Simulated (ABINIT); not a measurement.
## Beyond one shot: CaS (Oldhamite)

Aim: iterate the self-energy on CaS (Oldhamite) and follow the gap from cycle to cycle.

Calculated with ABINIT 10.8.3; PBE and many-body steps on it, plane waves.

The database entry behind the starting cell differs from later determinations by our own check (0.1 to 0.3 % short, probably kX units), so it need not match the best structure at ambient conditions.

### Step 1. The structure

It takes space group Fm-3m (No. 225, cubic). Conventional cell: a = 5.686 Å, b = 5.686 Å, c = 5.686 Å, α = 90.00°, β = 90.00°, γ = 90.00°. Nearest to Ca lie 6 S at 2.84 Å. Nearest to S lie 6 Ca at 2.84 Å. Farther neighbours and most contacts between anions are not listed.

The cell and positions come from the Crystallography Open Database and are kept as given unless a step says otherwise.

### Step 2. Empty states on the mesh, 4×4×4 mesh, 184 bands

This step: ABINIT 10.8.3; DFT, PBE, plane waves, norm-conserving pseudopotentials.

The sums over transitions need many empty states on a uniform mesh; this step solves for them.

The input, run.abi:

```
acell 3*1.0 Angstrom
rprim 
  -0.000000000000 2.843000000000 2.843000000000
  2.843000000000 0.000000000000 2.843000000000
  2.843000000000 2.843000000000 0.000000000000
ntypat 2
znucl 20 16
natom 2
typat 1 2
xred 
  0.000000000000 0.000000000000 0.000000000000
  0.500000000000 0.500000000000 0.500000000000
pp_dirpath "pseudos"
pseudos "Ca.upf, S.upf"
ecut 28
ngkpt 4 4 4
nshiftk 1
shiftk 0 0 0
kptopt 1
chksymbreak 0
irdden 1
istwfk *1
nband 184
prtvol 0
optdriver 6
gwr_task "HDIAGO"
paral_kgb 0
occopt 1
indata_prefix "in"
outdata_prefix "out"
tmpdata_prefix "tmp"
```

Run with:

```
$ OMP_NUM_THREADS=1 mpirun -n 4 abinit run.abi > log
```

The program printed:

```text
.Version 10.8.3 of ABINIT. v10.8.2 released Aug 2026.

 Symmetries : space group Fm -3 m (#225); Bravais cF (face-center cubic)
[... echo of the input left out ...]
== DATASET  1 ==================================================================
-   mpi_nproc: 4, omp_nthreads: 1 (-1 if OMP is not activated)

--- !DatasetInfo
iteration_state: {dtset: 1, }
dimensions: {natom: 2, nkpt: 8, mband: 184, nsppol: 1, nspinor: 1, nspden: 1, mpw: 2209, }
cutoff_energies: {ecut:  28.0, pawecutdg:  -1.0, }
[...]
Indirect band gap semiconductor
 Fundamental gap:     2.353 (eV)
   VBM:     4.216 (eV) at k: [ 0.0000E+00,  0.0000E+00,  0.0000E+00]
   CBM:     6.569 (eV) at k: [ 5.0000E-01,  5.0000E-01,  0.0000E+00]
 Direct gap:         3.162 (eV) at k: [ 5.0000E-01,  5.0000E-01,  0.0000E+00]

== END DATASET(S) ==============================================================
================================================================================

 -outvars: echo values of variables after computation  --------
           etotal      0.0000000000E+00
            nband         184
             nkpt           8
          spgroup         225
 [... the other variables as echoed above ...]

 Calculation completed.
```

It took 23 s on 4 MPI ranks of Intel Xeon Platinum 8259CL at 2.50GHz (Skylake/Cascade Lake), shared host; peak memory 1.3 GiB.

This step gave:

```
gap                                                           : 2.353 eV
k of the valence top                                          : 0, 0, 0
k of the conduction bottom                                    : 0.5, 0.5, 0
least direct gap                                              : 3.162 eV
k points computed                                             : 8
lowest point of the top converged band, above the valence top : 125.8080 eV
```

On this mesh the gap is 2.353 eV.

The density comes from a self-consistent run that is not shown.

### Step 3. Screening, 4×4×4 mesh, 176 bands, screening to 195.9 eV

The RPA dielectric matrix is built and inverted for each q.

This step: RPA screening on PBE, plane waves, norm-conserving pseudopotentials.

run.abi: that of step 2 with these lines changed.

```diff
@@ -20,10 +20,11 @@
 chksymbreak 0
-irdden 1
 istwfk *1
-nband 184
-prtvol 0
-optdriver 6
-gwr_task "HDIAGO"
-paral_kgb 0
 occopt 1
+irdwfk 1
+optdriver 3
+nband 176
+ecuteps 7.2
+inclvkb 2
+awtr 1
+symchi 1
 indata_prefix "in"
```

The program printed:

```text
.Version 10.8.3 of ABINIT. v10.8.2 released Aug 2026.

 Symmetries : space group Fm -3 m (#225); Bravais cF (face-center cubic)
[... echo of the input left out ...]
== DATASET  1 ==================================================================
-   mpi_nproc: 4, omp_nthreads: 1 (-1 if OMP is not activated)

--- !DatasetInfo
iteration_state: {dtset: 1, }
dimensions: {natom: 2, nkpt: 8, mband: 176, nsppol: 1, nspinor: 1, nspden: 1, mpw: 2209, }
cutoff_energies: {ecut:  28.0, pawecutdg:  -1.0, }
electrons: {nelect:   1.60000000E+01, charge:   0.00000000E+00, occopt:   1.00000000E+00, tsmear:   1.00000000E-02, }

 SCREENING: Calculation of the susceptibility and dielectric matrices

 Based on a program developped by R.W. Godby, V. Olevano, G. Onida, and L. Reining.
 Incorporated in ABINIT by V. Olevano, G.-M. Rignanese, and M. Torrent.
.Using double precision arithmetic ; gwpc =  8

[... cell and pseudopotentials left out ...]
--------------------------------------------------------------------------------

 ==== K-mesh for the wavefunctions ====
 Number of points in the irreducible wedge :     8
[... list of points left out ...]
 Together with 48 symmetry operations and time-reversal symmetry
 yields    64 points in the full Brillouin Zone.

 ==== Q-mesh for the screening function ====
 Number of points in the irreducible wedge :     8
[... list of points left out ...]
 Together with 48 symmetry operations and time-reversal symmetry
 yields    64 points in the full Brillouin Zone.

 setmesh: FFT mesh size selected  =    27x   27x   27
          total number of points  =        19683

 vcoul_init : cutoff-mode = AUXILIARY_FUNCTION
 q-points for optical limit:   1
     1)      0.000010    0.000020    0.000030

- screening: taking advantage of time-reversal symmetry
- Maximum band index for partially occupied states nbvw = 8
- Remaining bands to be divided among processors   nbcw = 168
- Number of bands treated by each node ~42

 Number of electrons calculated from density =   16.0000; Expected =   16.0000
 average of density, n =  0.051590
 r_s =    1.6664
 omega_plasma =   21.9097 [eV]

 calculating chi0 at frequencies [eV] :
  1    0.000000E+00    0.000000E+00
  2    0.000000E+00    2.190973E+01

--------------------------------------------------------------------------------
  q-point number  1        q = ( 0.000000, 0.000000, 0.000000) [r.l.u.]
--------------------------------------------------------------------------------
[... chi0 elements left out ...]
 For q-point:  0.000010 0.000020 0.000030
  dielectric constant =   5.0406
  dielectric constant without local fields =   5.9048

  Average fulfillment of the sum rule on Im[epsilon] for q-point    1 :     81.50  [%]
[... wings left out ...]
  q-point number  2        q = ( 0.250000, 0.000000, 0.000000) [r.l.u.]
--------------------------------------------------------------------------------
[... chi0 elements left out ...]
  Average fulfillment of the sum rule on Im[epsilon] for q-point    2 :     84.54  [%]

 [... 6 further q-points ...]
```

Wall time 41 s (4 MPI ranks); peak memory 0.9 GiB; 2.7 min of CPU time.

Numbers from this step:

```
ε∞ with local fields, on this mesh, along the program's q direction : 5.041
the same without local fields                                       : 5.905
plasma frequency                                                    : 21.91 eV
plane waves in the screening matrix                                 : 283
```

Local fields lower ε∞ by 15 %. On a Γ-centred mesh this coarse the value itself is usually too large, while a short band sum pulls it down.

### Step 4. G0W0

The self-energy is evaluated for the states that the input lists, and the levels follow from it, in one-shot runs by the linearised quasiparticle equation.

This step: G0W0 on PBE, plane waves, norm-conserving pseudopotentials.

run.abi: that of step 3 with these lines changed.

```diff
@@ -23,8 +23,17 @@
 irdwfk 1
-optdriver 3
+optdriver 4
 nband 176
+gwcalctyp 0
+ecutsigx 28
+symsigma 1
+nkptgw 2
+kptgw 
+  0.0000000000 0.0000000000 0.0000000000
+  0.5000000000 0.5000000000 0.0000000000
+bdgw 
+  6 11
+  7 10
 ecuteps 7.2
-inclvkb 2
-awtr 1
-symchi 1
+irdscr 1
+ppmodel 1
 indata_prefix "in"
```

The program printed:

```text
.Version 10.8.3 of ABINIT. v10.8.2 released Aug 2026.

 Symmetries : space group Fm -3 m (#225); Bravais cF (face-center cubic)
[... echo of the input left out ...]
== DATASET  1 ==================================================================
-   mpi_nproc: 4, omp_nthreads: 1 (-1 if OMP is not activated)

--- !DatasetInfo
iteration_state: {dtset: 1, }
dimensions: {natom: 2, nkpt: 8, mband: 176, nsppol: 1, nspinor: 1, nspden: 1, mpw: 2209, }
cutoff_energies: {ecut:  28.0, pawecutdg:  -1.0, }
electrons: {nelect:   1.60000000E+01, charge:   0.00000000E+00, occopt:   1.00000000E+00, tsmear:   1.00000000E-02, }

 SIGMA: Calculation of the GW corrections

 Based on a program developped by R.W. Godby, V. Olevano, G. Onida, and L. Reining.
 Incorporated in ABINIT by V. Olevano, G.-M. Rignanese, and M. Torrent.
.Using double precision arithmetic ; gwpc =  8

[... cell and pseudopotentials left out ...]
--------------------------------------------------------------------------------

 ==== K-mesh for the wavefunctions ====
 Number of points in the irreducible wedge :     8
[... list of points left out ...]
 Together with 48 symmetry operations and time-reversal symmetry
 yields    64 points in the full Brillouin Zone.

 ==== Q-mesh for screening function ====
 Number of points in the irreducible wedge :     8
[... list of points left out ...]
 Together with 48 symmetry operations and time-reversal symmetry
 yields    64 points in the full Brillouin Zone.

 vcoul_init : cutoff-mode = AUXILIARY_FUNCTION
 q-points for optical limit:   1
     1)      0.000010    0.000020    0.000030
 setmesh: FFT mesh size selected  =    40x   40x   40
          total number of points  =        64000

 Number of electrons calculated from density =   16.0000; Expected =   16.0000
 average of density, n =  0.051590
 r_s =    1.6664
 omega_plasma =   21.9097 [eV]

 === KS Band Gaps ===
  >>>> For spin  1
   Minimum direct gap =   3.1624 [eV], located at k-point      :   0.5000  0.5000  0.0000
   Fundamental gap    =   2.3533 [eV], Top of valence bands at :   0.0000  0.0000  0.0000
                                       Bottom of conduction at :   0.5000  0.5000  0.0000
 SIGMA fundamental parameters:
 PLASMON POLE MODEL  1
 number of plane-waves for SigmaX                 2133
 number of plane-waves for SigmaC and W            283
 number of plane-waves for wavefunctions          2133
 number of bands                                   176
 number of independent spin polarizations            1
 number of spinorial components                      1
 number of k-points in IBZ                           8
 number of q-points in IBZ                           8
 number of symmetry operations                      48
 number of k-points in BZ                           64
 number of q-points in BZ                           64
 number of frequencies for dSigma/dE                 9
 frequency step for dSigma/dE [eV]                0.25
 number of omega for Sigma on real axis              0
 max omega for Sigma on real axis  [eV]           0.00
 zcut for avoiding poles [eV]                     0.10

 EPSILON^-1 parameters (SCR file):
 dimension of the eps^-1 matrix on file            283
 dimension of the eps^-1 matrix used               283
 number of plane-waves for wavefunctions          2133
 number of bands                                   176
 number of q-points in IBZ                           8
 number of frequencies                               2
 number of real frequencies                          1
 number of imag frequencies                          1

 matrix elements of self-energy operator (all in [eV])

 Perturbative Calculation

--- !SelfEnergy_ee
iteration_state: {dtset: 1, }
kpoint     : [   0.000,    0.000,    0.000, ]
spin       : 1
KS_gap     :    4.163
QP_gap     :    6.552
Delta_QP_KS:    2.389
data: !SigmaeeData |
     Band     E0 <VxcDFT>   SigX SigC(E0)      Z dSigC/dE  Sig(E)    E-E0       E
        6   4.216 -13.125 -16.180   1.603   0.782  -0.278 -14.261  -1.136   3.080
        7   4.216 -13.125 -16.180   1.603   0.782  -0.278 -14.261  -1.136   3.080
        8   4.216 -13.125 -16.180   1.603   0.782  -0.278 -14.261  -1.136   3.080
        9   8.379 -12.199  -6.191  -4.459   0.809  -0.236 -10.946   1.253   9.631
       10   8.379 -12.199  -6.191  -4.459   0.809  -0.236 -10.946   1.253   9.631
       11   8.379 -12.199  -6.191  -4.459   0.809  -0.236 -10.946   1.253   9.631

--- !SelfEnergy_ee
iteration_state: {dtset: 1, }
kpoint     : [   0.500,    0.500,    0.000, ]
spin       : 1
KS_gap     :    3.162
QP_gap     :    5.150
Delta_QP_KS:    1.987
data: !SigmaeeData |
     Band     E0 <VxcDFT>   SigX SigC(E0)      Z dSigC/dE  Sig(E)    E-E0       E
        7   3.407 -12.649 -16.057   1.844   0.780  -0.281 -13.869  -1.221   2.186
        8   3.407 -12.649 -16.057   1.844   0.780  -0.281 -13.869  -1.221   2.186
        9   6.569 -10.200  -5.414  -3.849   0.819  -0.222  -9.433   0.767   7.336
       10   9.816 -15.059  -8.130  -4.715   0.801  -0.248 -13.285   1.774  11.590

== END DATASET(S) ==============================================================
================================================================================

 -outvars: echo values of variables after computation  --------
           etotal      0.0000000000E+00
            nband         176
             nkpt           8
          spgroup         225
 [... the other variables as echoed above ...]

 Calculation completed.
```

Elapsed: 24 s, on 4 MPI ranks; peak memory 0.99 GiB; 95 s of CPU time.

Numbers from this step:

| Quantity | Value |
| --- | --- |
| G0W0 gap on the points computed | 4.256 eV |
| starting gap on the mesh | 2.353 eV |
| k of the valence top | 0, 0, 0 |
| k of the conduction bottom | 0.5, 0.5, 0 |
| Z at the valence top | 0.782 |
| Z at the conduction bottom | 0.819 |
| least direct G0W0 gap on the computed points | 5.15 eV |

The gap on the mesh goes from 2.35 eV to 4.26 eV, a correction of +1.90 eV.

### Step 5. evGW0, cycle 1

This step: evGW0 on PBE, plane waves, norm-conserving pseudopotentials.

run.abi: that of step 4 with these lines changed.

```diff
@@ -25,12 +25,24 @@
 nband 176
-gwcalctyp 0
+gwcalctyp 10
 ecutsigx 28
 symsigma 1
-nkptgw 2
+nkptgw 8
 kptgw 
   0.0000000000 0.0000000000 0.0000000000
+  0.2500000000 0.0000000000 0.0000000000
+  0.5000000000 0.0000000000 0.0000000000
+  0.2500000000 0.2500000000 0.0000000000
+  0.5000000000 0.2500000000 0.0000000000
+  -0.2500000000 0.2500000000 0.0000000000
   0.5000000000 0.5000000000 0.0000000000
+  -0.2500000000 0.5000000000 0.2500000000
 bdgw 
-  6 11
-  7 10
+  1 14
+  1 14
+  1 14
+  1 14
+  1 14
+  1 14
+  1 14
+  1 14
 ecuteps 7.2
```

The program printed:

```text
.Version 10.8.3 of ABINIT. v10.8.2 released Aug 2026.

 Symmetries : space group Fm -3 m (#225); Bravais cF (face-center cubic)
[... echo of the input left out ...]
== DATASET  1 ==================================================================
-   mpi_nproc: 4, omp_nthreads: 1 (-1 if OMP is not activated)

--- !DatasetInfo
iteration_state: {dtset: 1, }
dimensions: {natom: 2, nkpt: 8, mband: 176, nsppol: 1, nspinor: 1, nspden: 1, mpw: 2209, }
cutoff_energies: {ecut:  28.0, pawecutdg:  -1.0, }
electrons: {nelect:   1.60000000E+01, charge:   0.00000000E+00, occopt:   1.00000000E+00, tsmear:   1.00000000E-02, }

 SIGMA: Calculation of the GW corrections

 Based on a program developped by R.W. Godby, V. Olevano, G. Onida, and L. Reining.
 Incorporated in ABINIT by V. Olevano, G.-M. Rignanese, and M. Torrent.
.Using double precision arithmetic ; gwpc =  8

[... cell and pseudopotentials left out ...]
--------------------------------------------------------------------------------

 ==== K-mesh for the wavefunctions ====
 Number of points in the irreducible wedge :     8
[... list of points left out ...]
 Together with 48 symmetry operations and time-reversal symmetry
 yields    64 points in the full Brillouin Zone.

 ==== Q-mesh for screening function ====
 Number of points in the irreducible wedge :     8
[... list of points left out ...]
 Together with 48 symmetry operations and time-reversal symmetry
 yields    64 points in the full Brillouin Zone.

 vcoul_init : cutoff-mode = AUXILIARY_FUNCTION
 q-points for optical limit:   1
     1)      0.000010    0.000020    0.000030
 setmesh: FFT mesh size selected  =    40x   40x   40
          total number of points  =        64000

 Number of electrons calculated from density =   16.0000; Expected =   16.0000
[...]
QP_gap     :    5.150
Delta_QP_KS:    1.987
data: !SigmaeeData |
     Band     E_DFT   <VxcDFT>   E(N-1)  <Hhartree>   SigX  SigC[E(N-1)]    Z     dSigC/dE  Sig[E(N)]  DeltaE  E(N)_pert E(N)_diago
[...]
--- !SelfEnergy_ee
iteration_state: {dtset: 1, }
kpoint     : [  -0.250,    0.500,    0.250, ]
spin       : 1
KS_gap     :    6.381
QP_gap     :    8.728
Delta_QP_KS:    2.347
data: !SigmaeeData |
     Band     E_DFT   <VxcDFT>   E(N-1)  <Hhartree>   SigX  SigC[E(N-1)]    Z     dSigC/dE  Sig[E(N)]  DeltaE  E(N)_pert E(N)_diago
[...]
13    11.018   -16.015    11.018    27.032    -7.788    -5.494     0.791    -0.264   -13.853     2.162    13.180    13.751
       14    13.562   -14.277    13.562    27.840    -7.214    -5.383     0.784    -0.276   -12.960     1.317    14.879    15.243

 New Fermi energy :        1.886959E-01 Ha ,    5.134678E+00 eV
 New Exchange energy :    -6.903185E+00 Ha ,   -1.878452E+02 eV

 === QP Band Gaps ===
  >>>> For spin  1
   Minimum direct gap =   5.6632 [eV], located at k-point      :   0.5000  0.5000  0.0000
   Fundamental gap    =   4.7422 [eV], Top of valence bands at :   0.0000  0.0000  0.0000
                                       Bottom of conduction at :   0.5000  0.5000  0.0000

 writing QP data on file : out_QPS

 Convergence of QP corrections
 >>>>> For spin  1 <<<<<
.  kptgw no:  1; Maximum DeltaE = (  34.717   7.325) for band index:  1
.  kptgw no:  2; Maximum DeltaE = (  22.028   3.657) for band index:  1
.  kptgw no:  3; Maximum DeltaE = (  12.562   1.807) for band index:  1
[...]
.  kptgw no:  7; Maximum DeltaE = (  22.844   3.979) for band index:  1
.  kptgw no:  8; Maximum DeltaE = (  40.261   7.631) for band index:  1

== END DATASET(S) ==============================================================
================================================================================

 -outvars: echo values of variables after computation  --------
           etotal      0.0000000000E+00
            nband         176
             nkpt           8
          spgroup         225
 [... the other variables as echoed above ...]

 Calculation completed.
```

Wall time 7.4 min (4 MPI ranks); peak memory 1.2 GiB.

Numbers from this step:

- quasiparticle gap on the mesh: 4.742 eV
- gap of the density functional on the mesh: 2.353 eV
- k of the valence top: 0, 0, 0
- k of the conduction bottom: 0.5, 0.5, 0
- Z at the valence top: 0.782
- Z at the conduction bottom: 0.819
- least direct quasiparticle gap on the computed points: 5.663 eV

Against G0W0 in ABINIT (4×4×4 mesh, 176 bands, screening to 195.9 eV, Godby-Needs plasmon pole), the gap moves by +0.486 eV. This first cycle still uses the starting levels and takes the full correction.

### Step 6. evGW0, cycle 2

The corrected levels of the last cycle go back in.

run.abi: that of step 5 with these lines changed.

```diff
@@ -50,2 +50,3 @@
 ppmodel 1
+irdqps 1
 indata_prefix "in"
```

The program printed:

```text
.Version 10.8.3 of ABINIT. v10.8.2 released Aug 2026.

 Symmetries : space group Fm -3 m (#225); Bravais cF (face-center cubic)
[... echo of the input left out ...]
== DATASET  1 ==================================================================
-   mpi_nproc: 4, omp_nthreads: 1 (-1 if OMP is not activated)

--- !DatasetInfo
iteration_state: {dtset: 1, }
dimensions: {natom: 2, nkpt: 8, mband: 176, nsppol: 1, nspinor: 1, nspden: 1, mpw: 2209, }
cutoff_energies: {ecut:  28.0, pawecutdg:  -1.0, }
[...]
.  kptgw no:  3; Maximum DeltaE = (  -4.527  -0.259) for band index:  1
[...]
.  kptgw no:  7; Maximum DeltaE = (  -4.859  -0.743) for band index:  1
.  kptgw no:  8; Maximum DeltaE = (  -3.645  -0.846) for band index:  1

== END DATASET(S) ==============================================================
================================================================================

 -outvars: echo values of variables after computation  --------
           etotal      0.0000000000E+00
            nband         176
             nkpt           8
          spgroup         225
 [... the other variables as echoed above ...]

 Calculation completed.
```

Elapsed: 7.8 min, on 4 MPI ranks; peak memory 1.2 GiB.

Numbers from this step:

```yaml
quasiparticle_gap_on_the_mesh: 4.545 eV
gap_of_the_density_functional_on_the_mesh: 2.353 eV
k_of_the_valence_top: 0, 0, 0
k_of_the_conduction_bottom: 0.5, 0.5, 0
least_direct_quasiparticle_gap_on_the_computed_points: 5.453 eV
```

Against the cycle before, the gap moves by −0.197 eV.

(Continued in part 2 of 3.)

[Paths, hosts, dates, memory and timing lines, banners, echoed tables and standing remarks are left out of the program output.]

[Logs are printed without paths, hosts, clocks, repeated set-up lines and the standing remarks that a program may print on its own settings, such as how far it seeks lower states.]

[Runs of the session that timed out or met a known fault of the program may be left out.]

[Hosts, paths, dates, database ids (printed as entryN), source tags and the programs' standing remarks are cut or masked in the printed files.]

[G0W0 gaps are taken among the corrected bands and points alone; a level outside them can change the order at an edge.]

[Where the unnamed code stands beside ABINIT at settings called matched, ABINIT's density can come from a denser mesh and the files from another edition; pairs whose starting gaps differed by over 0.03 eV were left out, so agreement reads better than it is.]
